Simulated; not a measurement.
# NaYS2: photoexcited carriers and the lattice

What does a dense electron–hole plasma do to the lattice of NaYS2?

Program: an electronic-structure code. Level of theory: DFT LDA, scalar-relativistic, plane waves, PAW. Results are calculated unless marked as measured.

## Step 1: Starting point

Symmetry: R-3m, No. 166, trigonal system. The conventional cell has a = 3.960 Å, b = 3.960 Å, c = 19.867 Å, α = 90.00°, β = 90.00°, γ = 120.00°. Nearest to Na lie 6 S at 2.91 Å. Y has 6 S at 2.74 Å nearest. Nearest to S lie 3 Y at 2.74 Å and 3 Na at 2.91 Å. Farther neighbours and most contacts between anions are not listed.

## Step 2: The cell as tabulated

The cell keeps its given size, so that the results do not carry the functional's error in volume. The ions relax in it.

The input, input.yaml:

```yaml
crystal:
  lattice:
    - [1.9802, 1.143269, 6.622333]
    - [-1.9802, 1.143269, 6.622333]
    - [0.0, -2.286538, 6.622333]
  atoms:
    - { symbol: Na, position: [1.0, 0.0, 0.0] }
    - { symbol: "Y", position: [0.5, 0.5, 0.5] }
    - { symbol: S, position: [0.2426, 0.2426, 0.2426] }
    - { symbol: S, position: [0.7574, 0.7574, 0.7574] }
kpoints:
  mp_grid: { grid: [9, 9, 9] }
hamiltonian:
  xc: lda
scf:
  occupations: { method: gaussian, width: 0.02 }
output:
  forces: true
  stress: true
  eigenvalues: true
  populations: true
relax:
  adjacent_minimum: "off"
  f_tol: 0.001
  max_steps: 60
```

Started as:

```console
dft run input.yaml --threads 4 --pin off --max-ram 8192MiB --backend cpu --events-out ev --progress --plain --runs-dir out
```

Numbers of over 12 decimals in the logs are rounded to 6 here.

Log:

```text
Warning: output.stress: scf.convergence.dr2_threshold = 1e-9 eV (the default of a walk held to its f_tol) is looser than the 4e-10 eV advised for a printed stress (1e-10 eV for each atom of the cell: 4). What an SCF threshold leaves in a stress goes as its square root, and in the free energy as the threshold itself, and one threshold admits the most on a small cell: [figures from the program's tests cut] Every solve  [...]
basis.fft_grid_basis auto: the FFT boxes are laid along the combinations [[1, 0, -1], [0, 1, -1], [0, 0, 1]] of the cell's own vectors, 3.960, 3.960 and 7.006 Å long. The dense box has 27×27×48 points. Along the cell's own vectors, as sized, it would have 48×48×48, 3.16 times as many. Of the 12 symmetry operations that the crystal satisfies within crystal.symmetry.tolerance (time reversal apart; of a slab, those that [...]
Engine: dft, aarch64-unknown-linux-gnu
Pseudopotentials: kind: paw
Pseudopotential: Na, paw, valence charge 9, recommended cutoff 420 eV (normal), Na.paw
Pseudopotential: Y, paw, valence charge 11, recommended cutoff 420 eV (normal), Y.paw
Pseudopotential: S, paw, valence charge 6, recommended cutoff 420 eV (normal), S.paw
Functional definition: SPW92
  exchange = slater_x
  correlation = pw_c
Crystal: 4 atoms, lattice volume = 89.954 Å³
Basis set: ecut = 420 eV, 1763 PW (Γ), FFT grids on a1−a3, a2−a3, a3
Bands: 20, of which v1, the nominal top of the filled ones, is band 16 counted from 1 (15 counted from 0)
Symmetry: 12 space group operations
Space group: R-3m (ITA 166), of the structure as read, at distance tolerance 4.5e-5 Å
k-points: 85 of 729
Non-local potential: Na, projectors of the file, l = 0: 3, l = 1: 2, l = 2: 1
Non-local potential: Y, projectors of the file, l = 0: 3, l = 1: 2, l = 2: 2, l = 3: 1
Non-local potential: S, projectors of the file, l = 0: 2, l = 1: 2, l = 2: 2
PAW form: soft (Blöchl's): semilocal exchange-correlation on the pseudo side does not see the compensation charge
PAW frozen core: Na, regenerated for the run's functional, and the local potential with it (the file was generated under x = pbe(κ = 0.804, μ = 0.219515), c = pbe(β = 0.066725))
PAW frozen core: Y, regenerated for the run's functional, and the local potential with it (the file was generated under x = pbe(κ = 0.804, μ = 0.219515), c = pbe(β = 0.066725))
PAW frozen core: S, regenerated for the run's functional, and the local potential with it (the file was generated under x = pbe(κ = 0.804, μ = 0.219515), c = pbe(β = 0.066725))
PAW one-centre angular grid: Na, 110 points (default); XC on 64 Gauss nodes
PAW one-centre angular grid: Y, 590 points (default); XC on 64 Gauss nodes
PAW one-centre angular grid: S, 110 points (default); XC on 64 Gauss nodes
Initial density: superposition of atomic densities (neutral atoms: chi_scale 0, normalization atom), corrected by the library's trained network
Initial wavefunctions: pseudopotential atomic-orbital guess
Functional: x = slater, c = lda
SCF iter   1: F=—  HF=-6958.880451 eV  |F-HF|=—  |Δ(HF+E_count)|=         —  Δρ=6.66e-3  dr2=3.60e-2  ethr=1.77e-3  ⟨swp⟩=7.0  Hψ=8232  notcnv=0
preconditioner: auto → Resta (q_TF=auto, 2.297 Å⁻¹)  ε∞=4.7  [insulator: Δε(μ)=2.038 eV  Ē_g=8.124 eV  σ=0.020 eV  W_gap=1.00  n_scr=22 (ndim 8)  ℏωp=15.7 eV  f_vac=0.001  D(μ)=0.00/eV (n_scr^D=0)  ε∞_Penn≈4.7]
SCF iter   2: F=—  HF=-6958.867238 eV  |F-HF|=—  |Δ(HF+E_count)|=   1.32e-2  Δρ=3.03e-3  dr2=6.79e-3  ethr=1.12e-4  ⟨swp⟩=2.4  Hψ=3935  notcnv=0
SCF iter   3: F=—  HF=-6958.865464 eV  |F-HF|=—  |Δ(HF+E_count)|=   1.77e-3  Δρ=7.52e-4  dr2=4.96e-4  ethr=2.12e-5  ⟨swp⟩=2.2  Hψ=2539  notcnv=0
SCF iter   4: F=—  HF=-6958.865386 eV  |F-HF|=—  |Δ(HF+E_count)|=   7.73e-5  Δρ=1.59e-4  dr2=4.65e-5  ethr=1.55e-6  ⟨swp⟩=2.0  Hψ=2176  notcnv=0
SCF iter   5: F=—  HF=-6958.865377 eV  |F-HF|=—  |Δ(HF+E_count)|=   9.28e-6  Δρ=5.73e-5  dr2=2.10e-6  ethr=1.45e-7  ⟨swp⟩=2.0  Hψ=2252  notcnv=0
SCF iter   6: F=—  HF=-6958.865377 eV  |F-HF|=—  |Δ(HF+E_count)|=   4.71e-7  Δρ=1.08e-5  dr2=2.15e-7  ethr=6.57e-9  ⟨swp⟩=2.6  Hψ=2852  notcnv=0
SCF iter   7: F=-6958.865377 eV  HF=-6958.865377 eV  |F-HF|=4.31e-9  |Δ(HF+E_count)|=   4.70e-8  Δρ=3.05e-6  dr2=1.02e-8  ethr=3.13e-10  ⟨swp⟩=4.2  Hψ=5587  notcnv=0
SCF 1 converged in 7 iterations: F = -6958.865377 eV  dr2 = 1.02e-8
  greatest PAW one-centre occupation: 0.999 electrons in one spin orbital (limit 2), on the Na atom at site 0 (counted from 0), in its partial waves of l = 0
relax step   1: F+E_penalty+E_count = -6958.86537744 eV  Δ(F+E_penalty+E_count) = +0.000e0 eV  max|allowed force component| = 1.772e-1 eV/Å  Δτ_max = 0.0000 Å  (7 SCF iters, dr2 threshold 1.00e-7 eV, accepted)
Initial density: handed on by an earlier stage of this run
Initial wavefunctions: those handed on with the density
iter 1 solved again at ethr=1.15e-5 eV; its pass at ethr=3.10e-3 eV (dr2=3.69e-3 eV) is discarded
SCF iter   1: F=—  HF=-6958.864674 eV  |F-HF|=—  |Δ(HF+E_count)|=         —  Δρ=1.14e-3  dr2=3.91e-3  ethr=1.15e-5  ⟨swp⟩=2.0  Hψ=6543  notcnv=0
preconditioner: auto → Resta (q_TF=auto, 2.297 Å⁻¹)  ε∞=4.6  [insulator: Δε(μ)=2.207 eV  Ē_g=8.235 eV  σ=0.020 eV  W_gap=1.00  n_scr=22 (ndim 8)  ℏωp=15.7 eV  f_vac=0.000  D(μ)=0.00/eV (n_scr^D=0)  ε∞_Penn≈4.6]
SCF iter   2: F=—  HF=-6958.863871 eV  |F-HF|=—  |Δ(HF+E_count)|=   8.03e-4  Δρ=5.66e-4  dr2=6.70e-4  ethr=1.15e-5  ⟨swp⟩=2.0  Hψ=2205  notcnv=0
SCF iter   3: F=—  HF=-6958.863698 eV  |F-HF|=—  |Δ(HF+E_count)|=   1.73e-4  Δρ=1.59e-4  dr2=3.18e-5  ethr=2.09e-6  ⟨swp⟩=2.0  Hψ=2179  notcnv=0
SCF iter   4: F=-6958.863691 eV  HF=-6958.863691 eV  |F-HF|=1.77e-7  |Δ(HF+E_count)|=   6.77e-6  Δρ=3.51e-5  dr2=1.20e-6  ethr=6.14e-9  ⟨swp⟩=5.3  Hψ=8573  notcnv=0
SCF 2 converged in 4 iterations: F = -6958.863691 eV  dr2 = 1.20e-6
relax step   2: F+E_penalty+E_count = -6958.86369087 eV  Δ(F+E_penalty+E_count) = +1.687e-3 eV  max|allowed force component| = 2.142e-1 eV/Å  Δτ_max = 0.0475 Å  (4 SCF iters, dr2 threshold 1.96e-6 eV, rejected (line search))
SCF iter   1: F=—  HF=-6958.869483 eV  |F-HF|=—  |Δ(HF+E_count)|=         —  Δρ=6.09e-4  dr2=1.13e-3  ethr=3.46e-5  ⟨swp⟩=3.0  Hψ=4379  notcnv=0
preconditioner: auto → Resta (q_TF=auto, 2.297 Å⁻¹)  ε∞=4.6  [insulator: Δε(μ)=2.188 eV  Ē_g=8.243 eV  σ=0.020 eV  W_gap=1.00  n_scr=22 (ndim 8)  ℏωp=15.7 eV  f_vac=0.000  D(μ)=0.00/eV (n_scr^D=0)  ε∞_Penn≈4.6]
SCF iter   2: F=—  HF=-6958.869269 eV  |F-HF|=—  |Δ(HF+E_count)|=   2.14e-4  Δρ=2.97e-4  dr2=1.77e-4  ethr=3.52e-6  ⟨swp⟩=1.0  Hψ=2380  notcnv=0
SCF iter   3: F=—  HF=-6958.869223 eV  |F-HF|=—  |Δ(HF+E_count)|=   4.63e-5  Δρ=8.64e-5  dr2=9.86e-6  ethr=5.52e-7  ⟨swp⟩=2.0  Hψ=2165  notcnv=0
SCF iter   4: F=—  HF=-6958.869221 eV  |F-HF|=—  |Δ(HF+E_count)|=   1.40e-6  Δρ=1.90e-5  dr2=3.38e-7  ethr=3.08e-8  ⟨swp⟩=2.0  Hψ=2165  notcnv=0
SCF iter   5: F=-6958.869221 eV  HF=-6958.869221 eV  |F-HF|=1.89e-9  |Δ(HF+E_count)|=   1.14e-9  Δρ=4.15e-6  dr2=1.21e-8  ethr=3.13e-10  ⟨swp⟩=5.2  Hψ=7159  notcnv=0
SCF 3 converged in 5 iterations: F = -6958.869221 eV  dr2 = 1.21e-8
relax step   3: F+E_penalty+E_count = -6958.86922123 eV  Δ(F+E_penalty+E_count) = -3.844e-3 eV  max|allowed force component| = 4.582e-3 eV/Å  Δτ_max = 0.0222 Å  (5 SCF iters, dr2 threshold 1.00e-7 eV, accepted)
SCF iter   1: F=—  HF=-6958.869224 eV  |F-HF|=—  |Δ(HF+E_count)|=         —  Δρ=1.30e-5  dr2=5.32e-7  ethr=1.67e-8  ⟨swp⟩=2.0  Hψ=3689  notcnv=0
preconditioner: auto → Resta (q_TF=auto, 2.297 Å⁻¹)  ε∞=4.6  [insulator: Δε(μ)=2.177 eV  Ē_g=8.231 eV  σ=0.020 eV  W_gap=1.00  n_scr=22 (ndim 8)  ℏωp=15.7 eV  f_vac=0.000  D(μ)=0.00/eV (n_scr^D=0)  ε∞_Penn≈4.6]
SCF iter   2: F=—  HF=-6958.869224 eV  |F-HF|=—  |Δ(HF+E_count)|=   6.43e-7  Δρ=6.55e-6  dr2=9.87e-8  ethr=1.66e-9  ⟨swp⟩=1.0  Hψ=2380  notcnv=0
SCF iter   3: F=—  HF=-6958.869224 eV  |F-HF|=—  |Δ(HF+E_count)|=   2.49e-8  Δρ=2.21e-6  dr2=7.11e-9  ethr=3.09e-10  ⟨swp⟩=2.0  Hψ=2148  notcnv=0
SCF iter   4: F=-6958.869224 eV  HF=-6958.869224 eV  |F-HF|=5.09e-11  |Δ(HF+E_count)|=   1.26e-9  Δρ=4.88e-7  dr2=2.71e-10  ethr=4.10e-12  ⟨swp⟩=4.8  Hψ=5711  notcnv=0
SCF 4 converged in 4 iterations: F = -6958.869224 eV  dr2 = 2.71e-10
relax step   4: F+E_penalty+E_count = -6958.86922378 eV  Δ(F+E_penalty+E_count) = -2.547e-6 eV  max|allowed force component| = 3.569e-5 eV/Å  Δτ_max = 0.0006 Å  (4 SCF iters, accepted)
SCF converged after 4 iterations
Free energy (F): -6958.869224 eV
Harris-Foulkes:  -6958.869224 eV  (|F-HF|=5.09e-11)
Internal energy: -6958.869224 eV  (E = F + TS)
E sigma→0 (E₀):  -6958.869224 eV
Fermi energy:    6.528824 eV
--- Per-component energies (eV) ---
  E_band       = -332.544909
  E_kinetic    = 642.339368
  E_local      = -2145.519537  (includes V_loc(G=0)·N_el)
  E_nonlocal   = 228.542839
  E_hartree    = 738.245737
  E_xc         = -404.670739
  E_vxc        = -426.636072  (∫ρ·V_xc dr)
  E_paw        = -4106.568575  (= ΣΔE_a)
  E_vpaw       = -107.762731  (= ΣTr[D̂ρ^β])
  E_aug_tail   = -0.000022  (compensation charges beyond the density's cutoff)
  E_ewald      = -1912.015166
  E_core_change = 0.776871  (= ΣΔE_core)
  E_smearing   = -0.000000  (= −TS)
  E_closure    = 0.000000  (closes the sum)
  Σ components = -6958.869224   (vs F -6958.869224, Δ=0.00e0)
--- Forces (eV/Å), atoms counted from 1 ---
  atom   1  Na     0.00000000     0.00000000     0.00000000
  atom   2  Y      0.00000000    -0.00000000     0.00000000
  atom   3  S      0.00000000    -0.00000000     0.00003569
  atom   4  S      0.00000000     0.00000000    -0.00003569
  max |Σ_I F_I| component: 3.89e-28 eV/Å
--- Stress (GPa, compression-positive) ---
       -2.803317       0.000000       0.000000
        0.000000      -2.803317       0.000000
        0.000000       0.000000      -2.424982
  P = ⅓ Tr σ = -2.6772 GPa (-26.772 kbar)
--- Band table (eV; the first three rows and the last of 85) ---
  k-point 0: bands = [... 12 lower, 3.7667, 5.2763, 5.4407, 5.4407, 8.8061, 8.8061, 9.2745, 9.3292]
  k-point 1: bands = [... 12 lower, 3.8062, 4.8831, 5.2832, 5.3355, 8.7269, 9.0692, 9.3582, 9.8453]
  k-point 2: bands = [... 12 lower, 3.8624, 3.8832, 4.9866, 5.1960, 8.4824, 9.6280, 9.6397, 10.3556]
  k-point 84: bands = [... 12 lower, 3.8594, 4.4824, 4.8638, 5.1843, 8.6579, 9.0937, 9.3704, 10.2904]
--- Relaxed structure (4 steps of the walk, 3 accepted, 0 SCFs on fresh bases) ---
  F+E_penalty+E_count = -6958.86922378 eV   max|allowed force component| = 3.569e-5 eV/Å
  atoms:
    - { symbol: Na, position: [1.0, -5.551115123125783e-17, 0.0] }
    - { symbol: Y, position: [0.5, 0.5, 0.5] }
    - { symbol: S, position: [0.241509, 0.241509, 0.241509] }
    - { symbol: S, position: [0.758491, 0.758491, 0.758491] }
--- Löwdin populations: 4 sites ---
  site symbol       q [e]
     0     Na      8.3410
     1      Y     10.3544
     2      S      6.5991
     3      S      6.5991
  spilling = 0.003322 (of n_electrons = 32.000000)
```

The job ended after 6.2 s (4 threads of Arm Neoverse V2, shared host; peak memory 0.46 GiB).

Relaxation path:

| step | energy less that of the first step (eV) | largest force component (eV/Å) |
| --- | --- | --- |
| 1 | 0.0000 | 0.1772 |
| 2 | 0.0017 | 0.2142 |
| 3 | -0.0038 | 0.0046 |
| 4 | -0.0038 | 0.0000 |

Relaxation step 2 was tried and not accepted.

The run keeps the 12 symmetry operations that it works with, so distortions that break them were not tested.

The atoms that moved most (Å):

| atom | dx | dy | dz | length |
| --- | --- | --- | --- | --- |
| S3 | 0.000 | 0.000 | -0.022 | 0.022 |
| S4 | 0.000 | 0.000 | 0.022 | 0.022 |

Final coordinates:

```
Na Y S
1.0
     1.98020    1.14327    6.62233
    -1.98020    1.14327    6.62233
     0.00000   -2.28654    6.62233
Na Y S
1 1 2
Direct
  0.00000 0.00000 0.00000
  0.50000 0.50000 0.50000
  0.24151 0.24151 0.24151
  0.75849 0.75849 0.75849
```

This step gave:

| Item | Value |
| --- | --- |
| free energy | -6958.8692 eV |
| pressure | -2.677 GPa |
| energy per atom | -1739.7173 eV |
| volume per atom | 22.49 Å³ |
| VBM k | 0, 0, 0 |
| CBM k | 0.1111, -0.4444, -0.4444 |
| gap on the ground-state mesh | 2.176 eV |
| direct gap on the ground-state mesh | 2.997 eV |

The relaxation ends 1.0 meV an atom lower, with a largest force component of 3.6e-5 eV/Å.

## Step 3: Ground state, excited electrons 0 e/cell

A single point: the atoms stay put, and the electrons are solved self-consistently.

The input, input.yaml:

```yaml
crystal:
  lattice:
    - [1.9801999974, 1.1432690015, 6.622333]
    - [-1.9801999974, 1.1432690015, 6.622333]
    - [0.0, -2.286538003, 6.622333]
  atoms:
    - { symbol: Na, position: [1.0, 0.0, 0.0] }
    - { symbol: "Y", position: [0.5, 0.5, 0.5] }
    - { symbol: S, position: [0.2415094531, 0.2415094531, 0.2415094531] }
    - { symbol: S, position: [0.7584905469, 0.7584905469, 0.7584905469] }
kpoints:
  mp_grid: { grid: [12, 12, 12] }
hamiltonian:
  xc: lda
scf:
  occupations: { method: fermi_dirac, width: 0.05 }
  n_extra_bands: 10
output:
  forces: true
  stress: true
  eigenvalues: true
  populations: true
```

Log:

```text
[...]
Crystal: 4 atoms, lattice volume = 89.954 Å³
Basis set: ecut = 420 eV, 1763 PW (Γ), FFT grids on a1−a3, a2−a3, a3
Bands: 26, of which v1, the nominal top of the filled ones, is band 16 counted from 1 (15 counted from 0)
Symmetry: 12 space group operations
[...]
k-points: 189 of 1728
[...]
SCF iter   1: F=—  HF=-6958.882586 eV  |F-HF|=—  |Δ(HF+E_count)|=         —  Δρ=6.73e-3  dr2=3.82e-2  ethr=1.77e-3  ⟨swp⟩=7.6  Hψ=23825  notcnv=0  defer=57
[...]
SCF iter   6: F=-6958.869274 eV  HF=-6958.869274 eV  |F-HF|=5.46e-9  |Δ(HF+E_count)|=   3.02e-7  Δρ=5.99e-6  dr2=3.24e-8  ethr=3.13e-10  ⟨swp⟩=7.3  Hψ=23848  notcnv=0
SCF 1 converged in 6 iterations: F = -6958.869274 eV  dr2 = 3.24e-8
[...]
SCF converged after 6 iterations
Free energy (F): -6958.869274 eV
[...]
Internal energy: -6958.869274 eV  (E = F + TS)
E sigma→0 (E₀):  -6958.869274 eV
Fermi energy:    6.533219 eV
[...]
--- Forces (eV/Å), atoms counted from 1 ---
  atom   1  Na    -0.00000000    -0.00000000     0.00000000
  atom   2  Y     -0.00000000     0.00000000    -0.00000000
  atom   3  S      0.00000000    -0.00000000     0.00008326
  atom   4  S     -0.00000000     0.00000000    -0.00008326
  max |Σ_I F_I| component: 4.63e-18 eV/Å
--- Stress (GPa, compression-positive) ---
       -2.804034       0.000000      -0.000000
        0.000000      -2.804034       0.000000
       -0.000000       0.000000      -2.424725
  P = ⅓ Tr σ = -2.6776 GPa (-26.776 kbar)
--- Band table (eV; the first three rows and the last of 189) ---
  k-point 0: bands = [... 12 lower, 3.7667, 5.2762, 5.4407, 5.4407, 8.8062, 8.8062, 9.2745, 9.3293, ... 6 higher]
  k-point 1: bands = [... 12 lower, 3.7898, 5.1036, 5.3208, 5.3471, 8.7671, 8.9602, 9.3232, 9.6427, ... 6 higher]
  k-point 2: bands = [... 12 lower, 3.8455, 4.3778, 5.1341, 5.3145, 8.6155, 9.3395, 9.4603, 10.1768, ... 6 higher]
  k-point 188: bands = [... 12 lower, 3.8165, 3.8626, 5.3370, 5.3370, 8.8457, 8.8457, 9.0620, 10.9259, ... 6 higher]
--- Löwdin populations: 4 sites ---
  site symbol       q [e]
     0     Na      8.3410
     1      Y     10.3545
     2      S      6.5991
     3      S      6.5991
  spilling = 0.003322 (of n_electrons = 32.000000)
```

Run time: 4.8 s. Hardware: 4 threads; peak memory 0.6 GiB; 18 s of CPU time.

Reading the cycles: dr2 is the Hartree energy of the density residual (eV), the measure of convergence; HF is the Harris–Foulkes estimate of the energy, which meets the free energy F at convergence.

This step gave:

* free energy: -6958.8693 eV
* CBM k: 0, -0.5, -0.5
* gap on the ground-state mesh: 2.147 eV
* direct gap on the ground-state mesh: 2.975 eV

At this level the gap is 2.15 eV on the k-mesh of the self-consistent run, which can miss the band edges.

## Step 4: Phonons, excited electrons 0 e/cell

The force constants come from forces on displaced atoms.

Changes to input.yaml since step 3:

```diff
@@ -18,5 +18,5 @@
 output:
-  forces: true
-  stress: true
   eigenvalues: true
-  populations: true
+phonons:
+  method: fd
+  supercell: [1, 1, 1]
```

Log:

```text
[...]
Crystal: 4 atoms, lattice volume = 89.954 Å³
Basis set: ecut = 420 eV, 1763 PW (Γ)
Bands: 26, of which v1, the nominal top of the filled ones, is band 16 counted from 1 (15 counted from 0)
Symmetry: 12 space group operations
k-points: 189 of 1728
[...]
SCF iter   1: F=—  HF=-6958.882609 eV  |F-HF|=—  |Δ(HF+E_count)|=         —  Δρ=6.72e-3  dr2=3.82e-2  ethr=1.77e-3  ⟨swp⟩=7.6  Hψ=23900  notcnv=0  defer=49
[...]
SCF iter   8: F=-6958.869275 eV  HF=-6958.869275 eV  |F-HF|=2.73e-11  |Δ(HF+E_count)|=  1.77e-10  Δρ=1.91e-7  dr2=4.68e-11  ethr=1.00e-12  ⟨swp⟩=9.4  Hψ=22000  notcnv=0
SCF 1 converged in 8 iterations: F = -6958.869275 eV  dr2 = 4.68e-11
[...]
Symmetry: 2 space group operations
k-points: 476 of 1728 (time reversal used)
[...]
SCF iter   1: F=—  HF=-6958.869275 eV  |F-HF|=—  |Δ(HF+E_count)|=         —  Δρ=1.10e-4  dr2=8.19e-6  ethr=8.80e-9  ⟨swp⟩=3.0  Hψ=52051  notcnv=0  defer=476
eigensolver tolerance schedule calibrated: the retry pair's looser diagonalisation under-reported the residual by θ = 0.66 (0.12/decade); ethr = c·dr2/N_el runs at the constant in force after the calibration composes with the one it found (an armed cap, an earlier calibration), c = 7.1e-2
[...]
SCF iter   2: F=—  HF=-6958.869272 eV  |F-HF|=—  |Δ(HF+E_count)|=   2.66e-6  Δρ=5.77e-5  dr2=2.30e-6  ethr=8.80e-9  ⟨swp⟩=2.0  Hψ=16947  notcnv=0  defer=476
[...]
SCF iter   6: F=-6958.869271 eV  HF=-6958.869271 eV  |F-HF|=1.82e-12  |Δ(HF+E_count)|=  4.91e-11  Δρ=6.55e-8  dr2=3.67e-12  ethr=1.00e-12  ⟨swp⟩=4.4  Hψ=49389  notcnv=0
SCF 2 converged in 6 iterations: F = -6958.869271 eV  dr2 = 3.67e-12
[...]
SCF iter   7: F=-6958.869254 eV  HF=-6958.869254 eV  |F-HF|=0.00e0  |Δ(HF+E_count)|=  3.64e-12  Δρ=2.23e-8  dr2=9.01e-13  ethr=1.00e-12  ⟨swp⟩=5.0  Hψ=39456  notcnv=0
SCF 3 converged in 7 iterations: F = -6958.869254 eV  dr2 = 9.01e-13
[...]
SCF iter   7: F=-6958.869261 eV  HF=-6958.869261 eV  |F-HF|=2.73e-12  |Δ(HF+E_count)|=  4.55e-12  Δρ=3.54e-8  dr2=1.11e-12  ethr=1.00e-12  ⟨swp⟩=5.4  Hψ=40693  notcnv=0
SCF 4 converged in 7 iterations: F = -6958.869261 eV  dr2 = 1.11e-12
[...]
SCF iter   3: F=-6958.869260 eV  HF=-6958.869260 eV  |F-HF|=1.82e-12  |Δ(HF+E_count)|=  1.82e-12  Δρ=4.84e-8  dr2=2.05e-12  ethr=1.00e-12  ⟨swp⟩=4.2  Hψ=43960  notcnv=0
SCF 5 converged in 3 iterations: F = -6958.869260 eV  dr2 = 2.05e-12
SCF converged after 8 iterations
Free energy (F): -6958.869275 eV
[...]
Internal energy: -6958.869275 eV  (E = F + TS)
E sigma→0 (E₀):  -6958.869275 eV
Fermi energy:    6.533170 eV
[...]
--- Forces (eV/Å), atoms counted from 1 ---
  atom   1  Na    -0.00000000     0.00000000     0.00000000
  atom   2  Y     -0.00000000     0.00000000     0.00000000
  atom   3  S      0.00000000    -0.00000000     0.00006834
  atom   4  S     -0.00000000     0.00000000    -0.00006834
  max |Σ_I F_I| component: 1.36e-20 eV/Å
--- Band table (eV; the first three rows and the last of 189) ---
  k-point 0: bands = [... 12 lower, 3.7667, 5.2762, 5.4407, 5.4407, 8.8061, 8.8061, 9.2745, 9.3292, ... 6 higher]
  k-point 1: bands = [... 12 lower, 3.7898, 5.1036, 5.3207, 5.3471, 8.7670, 8.9602, 9.3232, 9.6426, ... 6 higher]
  k-point 2: bands = [... 12 lower, 3.8455, 4.3778, 5.1341, 5.3144, 8.6154, 9.3394, 9.4603, 10.1767, ... 6 higher]
  k-point 188: bands = [... 12 lower, 3.8165, 3.8626, 5.3369, 5.3369, 8.8457, 8.8457, 9.0619, 10.9258, ... 6 higher]
--- Phonons: 4 displaced members + reference (amplitude 0.0025 Å, Σ member SCF iterations 23) ---
  symmetry images taken by strict's conditions (phonons.symmetry_images: auto; settled by no image being taken that strict refuses)
  ASR residual: 3.336e-4 → 0.000e0 eV/Å²; symmetrization residual: 2.498e-5 eV/Å²
  largest component of a force at the reference: 6.8e-5 eV/Å
  ASR residual per site (eV/Å²): 3.34e-4 8.28e-5 1.44e-5 1.44e-5
  Γ frequencies (cm⁻¹): 0.00 0.00 0.00 112.90 112.90 162.68 190.78 190.78 209.28 209.28 262.62 264.14
  density of states and harmonic sums: on the 18×18×18 q-mesh, interpolated from the force constants of a 1×1×1 supercell (no non-analytic term)
  largest difference from the sums on the solved wave vectors: F 5.38e-1 eV, S 7.97e-4 and C_V 2.58e-4 eV/K
  zero-point energy: 0.120671 eV/cell   skipped modes (ω ≤ 0): 3   left out of the sums: 4.29e-5 of the cell's modes: C_V's classical limit lies that fraction below 3 k_B per atom; for a crystal, a wire or a layer, F and S can be off by more, and a phonons.interpolated_qmesh denser along its periods is the remedy for the sampling
```

Wall time 53 s (4 threads); peak memory 1.2 GiB; 3.4 min of CPU time.

Numbers from this step:

```
point group : -3m
```

(Continued in part 2 of 2.)

[Launcher and loader lines and one remark on files are left out of these logs.]

[Logs are printed without paths, hosts, clocks, repeated set-up lines and the standing remarks that a program may print on its own settings, such as how far it seeks lower states.]

[Hosts, paths, dates, database ids (printed as entryN), source tags and the programs' standing remarks are cut or masked in the printed files.]
